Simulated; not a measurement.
# AlN (P6_3mc): Bi_Al, q = −1

Aim: the structure, spin and electronic states of Bi_Al in AlN (P6_3mc) with charge −1. The model is a cell of 72 host atoms with 1 Al taken out and 1 Bi put in.

Calculated with an electronic-structure code; plane-wave PAW DFT, r2SCAN and HSE06; relaxation and single points of a defect supercell at fixed charge in a uniform background.

Report form: the programs' logs are mostly left out.

### Step 1. The starting structure

The cell holds 72 atoms: 35 Al, 36 N and 1 Bi. Cell: a = 9.320 Å, b = 9.320 Å, c = 9.956 Å, α = 90.0°, β = 90.0°, γ = 120.0°. It derives from AlN (space group P6_3mc). Nearest the centre at fractional (0.444, 0.556, 0.500): Bi34 at 0.00 Å, N11 at 1.89 Å, N43 at 1.89 Å, N35 at 1.89 Å, N40 at 1.90 Å, Al9 at 3.07 Å, Al13 at 3.07 Å, Al41 at 3.07 Å. The cell carries charge −1.

Screening for the image-charge correction: ε∞ = (4.49, 4.49, 4.72), ε0 = (8.15, 8.15, 9.65), computed on the host (DFPT, PBEsol, on the r2SCAN cell), and a cell off the functional's own equilibrium shifts the ionic part.

The cell's shortest repeat is 9.3 Å.

The run is spin-polarised, with the moment locked to 1 μB.

### Step 2. Relaxing the atoms, r2SCAN

Random displacements of about 0.05 Å break the site symmetry at the start, so that the relaxation can reach a distorted minimum if there is one. Forces are taken at one point at (¼, ¼, ¼). The cell holds 1 electron more than the neutral one, with a uniform background that keeps it neutral on the whole. The electron count is odd, so at least one spin is unpaired; this run locks the moment at 1 μB.

The input, qm1_M1.relax/input.yaml:

```yaml
crystal:
  lattice:
    - [3.10652185, 3.0e-08, 0.0]
    - [-1.55326095, 2.69032682, 0.0]
    - [0.0, 0.0, 4.97823886]
  atoms:
    - { symbol: Al, position: [0.666667, 0.333333, 0.499203] }
    - { symbol: Al, position: [0.333333, 0.666667, 0.999203] }
    - { symbol: "N", position: [0.666667, 0.333333, 0.880797] }
    - { symbol: "N", position: [0.333333, 0.666667, 0.380797] }
  supercell: [3, 3, 2]
  defects: [{ substitution: { at: 33, symbol: Bi } }]
total_charge: -1
basis:
  ecutwfc: 500
  xc_grid: 2
hamiltonian:
  xc: r2scan
  pseudopotentials: { kind: paw, paw: { folder: soft_1 } }
kpoints:
  mp_grid: { grid: [1, 1, 1], shift: [0.25, 0.25, 0.25] }
magnetization:
  spin_polarized: true
  initial_magnetization: 1
  spin_locking: { lock_magnetization: hard }
scf:
  occupations: { method: fixed }
  max_iter: 60
output:
  forces: true
  charged_corrections:
    epsilon: [4.49, 4.49, 4.72]
    static_epsilon: [8.15, 8.15, 9.65]
    defect_position: [0.444444, 0.555556, 0.499602]
relax:
  f_tol: 0.02
  max_steps: 60
  random_displacement: { amplitude: 0.05, seed: 1998 }
checkpoint:
  write: "../qm1_M1.relax.run"
  compress: false
  write_wavefunctions: true
  write_every: 100000
```

Launch:

```
dft run input.yaml --threads 8 --pin off --max-ram 18841MiB --backend cpu --events-out ev --progress --plain --runs-dir out
```

Wall time 2.8 min (8 threads of Arm Neoverse V2, shared host); peak memory 2.8 GiB.

Step by step:

```csv
step,energy less that of the first step (eV),largest force component (eV/Å)
1,0.0000,12.4794
2,-6.7350,6.0913
3,-9.2781,4.5534
4,-10.6337,0.7235
5,-10.7664,1.1765
6,-10.9071,0.5213
7,-10.9309,0.3085
8,-10.9466,0.1043
9,-10.9513,0.0567
10,-10.9519,0.0458
11,-10.9487,0.1666
12,-10.9522,0.0112
```

Relaxation step 11 was tried and not accepted.

The atoms that moved most (Å, from the sites as typed, ahead of the random displacement, the mean shift of all atoms taken out):

```csv
atom,dx,dy,dz,length
N40,0.006,-0.018,0.758,0.759
N43,-0.015,0.288,-0.209,0.356
N35,0.244,-0.107,-0.204,0.335
N11,-0.235,-0.080,-0.202,0.320
Bi34,0.033,-0.130,0.211,0.250
Al38,0.000,0.002,-0.194,0.194
Al37,0.053,-0.049,0.157,0.173
N39,0.092,-0.054,0.123,0.163
```

The largest force component ends at 0.0112 eV/Å, within the tolerance of 0.02 eV/Å. The energy fell by 10.95 eV, counted from the randomly displaced start.

Neighbours of Bi34 at the end:

```csv
atom,distance (Å)
N35,2.210
N11,2.245
N43,2.431
N40,2.449
Al26,2.974
Al2,2.990
Al37,3.011
Al13,3.031
```

### Step 3. Relaxation, HSE06

A change of functional changes the forces, most of all where a carrier localises, so the structure is relaxed again under HSE06.

The input, qm1_M1.hrelax/input.yaml:

```yaml
crystal:
  checkpoint: "../qm1_M1.relax.run"
  host: checkpoint
total_charge: -1
basis:
  ecutwfc: 420
  xc_grid: 2
hamiltonian:
  xc: hse06
  pseudopotentials: { kind: paw, paw: { folder: soft_1 } }
kpoints:
  mp_grid: { grid: [1, 1, 1], shift: [0.25, 0.25, 0.25] }
magnetization:
  spin_polarized: true
  initial_magnetization: 1
  spin_locking: { lock_magnetization: hard }
scf:
  occupations: { method: fixed }
  max_iter: 60
output:
  forces: true
  charged_corrections:
    epsilon: [4.49, 4.49, 4.72]
    static_epsilon: [8.15, 8.15, 9.65]
    defect_position: [0.444444, 0.555556, 0.499602]
relax:
  f_tol: 0.03
  max_steps: 40
  escape_saddle: false
checkpoint:
  write: "../qm1_M1.hrelax.run"
  compress: false
  write_wavefunctions: true
  write_every: 100000
```

Wall time 11 min (8 threads); peak memory 3.4 GiB.

Relaxation path:

```csv
step,energy less that of the first step (eV),largest force component (eV/Å)
1,0.0000,0.1646
2,-0.0026,0.0758
3,-0.0034,0.0629
4,-0.0037,0.0311
5,-0.0039,0.0116
```

The atoms that moved most (Å):

```csv
atom,dx,dy,dz,length
N11,0.014,0.006,0.002,0.015
N35,-0.013,0.005,0.003,0.015
N40,0.000,0.001,0.013,0.013
N43,0.000,-0.011,-0.001,0.011
Al38,0.000,0.000,-0.005,0.005
```

The largest force component ends at 0.0116 eV/Å, within the tolerance of 0.03 eV/Å. The energy fell by 0.00 eV.

Neighbours of Bi34 at the end:

```csv
atom,distance (Å)
N35,2.198
N11,2.231
N43,2.422
N40,2.461
Al26,2.978
Al2,2.994
Al37,3.011
Al13,3.030
```

### Step 4. Single point

This run also reports how far each state near the gap is spread, and the spin density at the nuclei.

The input, qm1_M1.hyb/input.yaml:

```yaml
crystal:
  checkpoint: "../qm1_M1.hrelax.run"
  host: checkpoint
total_charge: -1
basis:
  ecutwfc: 420
  xc_grid: 2
hamiltonian:
  xc: hse06
  pseudopotentials: { kind: paw, paw: { folder: soft_1 } }
kpoints:
  mp_grid: { grid: [1, 1, 1], shift: [0.25, 0.25, 0.25] }
magnetization:
  spin_polarized: true
  initial_magnetization: 1
  spin_locking: { lock_magnetization: hard }
scf:
  occupations: { method: fixed }
  max_iter: 60
output:
  forces: true
  charged_corrections:
    epsilon: [4.49, 4.49, 4.72]
    static_epsilon: [8.15, 8.15, 9.65]
    defect_position: [0.444444, 0.555556, 0.499602]
  eigenvalues: true
  eigenstates: { localisation: true }
  populations: true
  efg: {}
  write_density: true
  write_potential: true
  volumetric_format: npy
checkpoint:
  read: "../qm1_M1.hrelax.run"
  write: "../qm1_M1.hyb.run"
  compress: false
  write_wavefunctions: false
  write_every: 100000
```

Wall time 1.8 min (8 threads); peak memory 2.9 GiB.

From eigenstates.tsv, first k-point; energies on the run's zero. The participation number counts the atoms that a state is spread over, of 72; bands count from 0.

```csv
spin,band,energy (eV),occupation,participation,largest share on,share
down,144,6.216,1.00,30.3,N39,0.10
down,145,6.275,1.00,31.5,N47,0.10
down,146,6.335,1.00,27.0,N36,0.09
down,147,6.401,1.00,21.5,N43,0.12
down,148,6.547,1.00,22.6,N43,0.13
down,149,8.691,1.00,7.9,N40,0.22
down,150,11.862,0.00,9.3,Bi34,0.27
down,151,12.246,0.00,10.5,Bi34,0.26
down,152,13.127,0.00,13.8,Bi34,0.23
down,153,13.337,0.00,63.6,Al29,0.03
down,154,13.451,0.00,56.8,Bi34,0.04
up,145,6.231,1.00,29.5,N36,0.08
up,146,6.296,1.00,31.1,N36,0.08
up,147,6.336,1.00,27.9,N40,0.08
up,148,6.474,1.00,26.1,N36,0.11
up,149,8.437,1.00,7.7,N40,0.24
up,150,10.462,1.00,7.8,Bi34,0.30
up,151,12.071,0.00,10.1,Bi34,0.26
up,152,13.007,0.00,10.8,Bi34,0.26
up,153,13.282,0.00,60.7,Al29,0.03
up,154,13.415,0.00,56.6,Al53,0.04
up,155,13.521,0.00,62.0,Al18,0.04
```

Under HSE06 at one point at (¼, ¼, ¼), the highest filled state is spin up, spread over 8 of 72 atoms, and the lowest empty one, 1.40 eV above it, is spin down, spread over 9 of 72 atoms.

Valence electrons by atom (Löwdin), nearest atoms first, with the excess over far atoms of the same element, which can also hold differences between inequivalent host sites (the log counts sites from 0):

```csv
atom,distance from the centre (Å),electrons,excess
Bi34,0.25,13.925,-
N11,2.17,6.032,-0.027
N35,2.20,6.025,-0.035
N43,2.21,6.064,0.004
N40,2.67,6.080,0.020
Al2,3.08,1.937,0.046
Al66,3.11,1.918,0.027
Al26,3.11,1.939,0.048
```

The largest moments in the atoms' spheres: N43 0.14, Bi34 0.06, N11 0.04, N35 0.02, N32 0.01, N40 0.01 μB.

Contact couplings A = (2/3) μ0 ge μB gN μN ρs / (2S h), for each element's most abundant magnetic isotope:

```csv
atom,isotope,distance from the centre (Å),contact spin density (e/Å³),A (MHz)
Bi34,209Bi,0.25,-12.4,-1340.4
N43,14N,2.21,1.09,52.1
Al53,27Al,5.34,0.228,39.4
N11,14N,2.17,0.368,17.6
Al29,27Al,5.33,0.0922,15.9
N8,14N,3.66,0.279,13.4
Al2,27Al,3.08,-0.0624,-10.8
Al66,27Al,3.11,-0.0550,-9.5
Al18,27Al,5.38,0.0532,9.2
N32,14N,3.66,0.188,9.0
```

Spin density in the ac plane at fractional y = 0.556, through the centre, with atoms of Al and N and Bi within 0.45 Å of it.

Ten even steps from '0' (-0.83 × 1e-2 e/Å³) to '9' (2.91 × 1e-2 e/Å³), each cell a mean:
```
22222222222222222222222222
22222222222222222222222222
22222222221112222222222222
22222222221111222222222222
22222222221122222222222222
22222222221112222222222222
22222222221001222222222222
22221222221112222222222222
22222222111111122222222222
22222222110110123222222222
22222222111662244322222222
22222222212993454322222222
22222223332334553222222222
22222212333334432222222222
22233322222222222233222222
22223322222222222232222222
22222222222222222222222222
22222222222222222222222222
22342222222112222223322222
22232222222122222222222222
22222222222222222222222222
22222222222222222222222222
22222222222222222222222222
22222222222222222222222222
```
Columns run along a (9.3 Å), rows up along c (10.0 Å). Atoms in or near the plane, at fractional coordinates: Al at (0.11, 0.50), N at (0.11, 0.19), Al at (0.11, 0.00), N at (0.11, 0.69), Bi at (0.44, 0.52), N at (0.45, 0.18), Al at (0.45, 0.98), N at (0.44, 0.77), Al at (0.78, 0.50), N at (0.78, 0.19), Al at (0.78, 0.00), N at (0.78, 0.69).

Valence density in the ac plane at fractional y = 0.556, through the centre, with atoms of Al and N and Bi within 0.45 Å of it. It is the smooth field of the valence electrons, not physical close to the nuclei.

Values in e/Å³, 13 rows by 16 columns, each cell a mean:
```
0.3 0.1 0.1 0.3 0.4 0.3 0.1 0.1 0.2 0.4 0.4 0.3 0.1 0.2 0.4 0.5
0.2 0.1 0.1 0.2 0.2 0.2 0.4 0.5 0.3 0.2 0.2 0.1 0.1 0.1 0.2 0.3
0.2 0.3 0.3 0.2 0.1 0.4 1.8 2.7 1.1 0.2 0.1 0.3 0.4 0.3 0.2 0.1
0.6 2.3 2.3 0.6 0.2 0.4 1.4 2.1 0.9 0.2 0.3 1.2 2.7 1.6 0.3 0.2
0.5 2.0 2.0 0.5 0.1 0.2 0.4 0.6 0.3 0.1 0.2 1.0 2.3 1.3 0.3 0.1
0.2 0.3 0.3 0.2 0.1 0.5 2.7 4.4 1.8 0.3 0.1 0.2 0.4 0.3 0.1 0.1
0.3 0.1 0.1 0.3 0.3 0.6 3.4 5.6 2.2 0.4 0.3 0.2 0.1 0.1 0.4 0.4
0.3 0.1 0.2 0.3 0.4 0.3 0.4 0.7 0.3 0.3 0.3 0.3 0.1 0.2 0.4 0.4
0.1 0.1 0.1 0.2 0.2 0.1 0.1 0.1 0.1 0.1 0.2 0.1 0.1 0.1 0.2 0.2
0.4 1.2 1.0 0.3 0.1 0.3 0.7 1.0 0.5 0.2 0.2 0.5 1.2 0.9 0.3 0.2
0.9 3.0 2.6 0.6 0.2 0.4 2.2 3.2 1.3 0.3 0.2 1.2 3.2 2.2 0.4 0.2
0.3 1.0 0.9 0.3 0.1 0.2 0.8 1.2 0.5 0.1 0.1 0.4 1.1 0.7 0.2 0.1
0.2 0.1 0.1 0.2 0.2 0.2 0.2 0.2 0.2 0.2 0.2 0.2 0.1 0.1 0.2 0.2
```
Columns run along a (9.3 Å), rows up along c (10.0 Å). Atoms in or near the plane, at fractional coordinates: Al at (0.11, 0.50), N at (0.11, 0.19), Al at (0.11, 0.00), N at (0.11, 0.69), Bi at (0.44, 0.52), N at (0.45, 0.18), Al at (0.45, 0.98), N at (0.44, 0.77), Al at (0.78, 0.50), N at (0.78, 0.19), Al at (0.78, 0.00), N at (0.78, 0.69).

Electrostatic potential energy in the ac plane at fractional y = 0.556, through the centre, with atoms of Al and N and Bi within 0.45 Å of it. With pseudopotentials it is smooth inside the atoms' cores, unlike the true potential.

Values in eV, 13 rows by 16 columns, each cell a mean:
```
  1   0  -2   3  10   4   0   5  -2   8   9  -1   1  -2   5   9
  9   6   7   9  10   9   4   1   7  10  10   8   6   8  10  10
  8  10   9   7   3   6 -13 -28  -1   4   3   8   9   9   6   3
  4 -22 -23   4   4   7  -6 -19   2   5   5  -4 -29 -10   4   1
  8 -17 -17   8  10   8   4   1   6   9  10   0 -22  -5   9   9
  3  -2  -2   5   9  -1 -29 -36 -21   5   8   1  -1  -1   7  10
 -2   8   5   0   9  -3 -34 -39 -26   4   7  -3  10   0   3   9
  6  -1   0   7  11   9  -1  -7   2  10  10   4  -1   1   8  10
  9  10  11  10   9  10  11  11  10   9  10  11  10  10   8   7
  6  -2   1   6   0   5   5   0   7   2   2   6  -4   2   3  -1
  2 -33 -27   5   4   6 -19 -36  -4   5   5  -4 -36 -20   7   6
  8  -5  -2   9  10  10   3  -5   8  11  10   6  -6   1  10  10
 -2   4   1   1  10   6  -2   1  -1   9   8  -3   6  -1   3   9
```
Columns run along a (9.3 Å; values clipped at the 3rd and 97th percentile), rows up along c (10.0 Å). Atoms in or near the plane, at fractional coordinates: Al at (0.11, 0.50), N at (0.11, 0.19), Al at (0.11, 0.00), N at (0.11, 0.69), Bi at (0.44, 0.52), N at (0.45, 0.18), Al at (0.45, 0.98), N at (0.44, 0.77), Al at (0.78, 0.50), N at (0.78, 0.19), Al at (0.78, 0.00), N at (0.78, 0.69).

### Step 5. What came out

```json
{
 "charge": "−1",
 "total moment": "1.00 μB, locked in the input",
 "energy gained in the first finished relaxation of this state as set up": "10.95 eV, from the randomly displaced start",
 "largest displacement from the ideal sites (HSE06)": "0.77 Å, counted against the far atoms",
 "neighbours of Bi34 (HSE06)": "N 2.20, N 2.23, N 2.42, N 2.46, Al 2.98, Al 2.99, Al 3.01, Al 3.03 Å",
 "move of Bi34 off its site": "0.25 Å",
 "highest filled state at the first k-point": "spin up, spread over 8 of 72 atoms",
 "lowest empty state at the first k-point": "1.40 eV above it, spin down, spread over 9 of 72 atoms",
 "largest moment in an atom's sphere": "0.14 μB on N43, 2.2 Å from the centre",
 "largest contact hyperfine coupling": "-1340 MHz (209Bi, Bi34)"
}
```

At charge −1 the cell relaxes by 10.95 eV from its start (a figure that depends in part on that start) in its first finished relaxation; after the last one (HSE06) atoms stand up to 0.77 Å from the ideal sites; at the first k-point the highest filled state is spread over 8 of 72 atoms and the lowest empty one lies 1.40 eV above it. The energy fell by 10.952 eV from the randomly displaced start; against the sites as typed, N40 ends farthest off, by 0.76 Å, once the mean shift is taken out. Under HSE06, first to last step the energy falls by 0.004 eV; the largest move, 0.015 Å, is that of N11 and 1 other atom alike. What this leaves open: one k-point off the zone centre stands for the whole zone; spin–orbit coupling, which can matter with heavy atoms, is left out.

[Logs are printed without paths, hosts, clocks, repeated set-up lines and the standing remarks that a program may print on its own settings, such as how far it seeks lower states.]

[Hosts, paths, dates, database ids (printed as entryN), source tags and the programs' standing remarks are cut or masked in the printed files.]

[A defect's name tells the site on which it was built; relaxed atoms can leave that site.]

[For some hosts the program warned that the k-mesh of the response run may be too coarse for force constants and the static dielectric constant; such warnings are not shown here.]
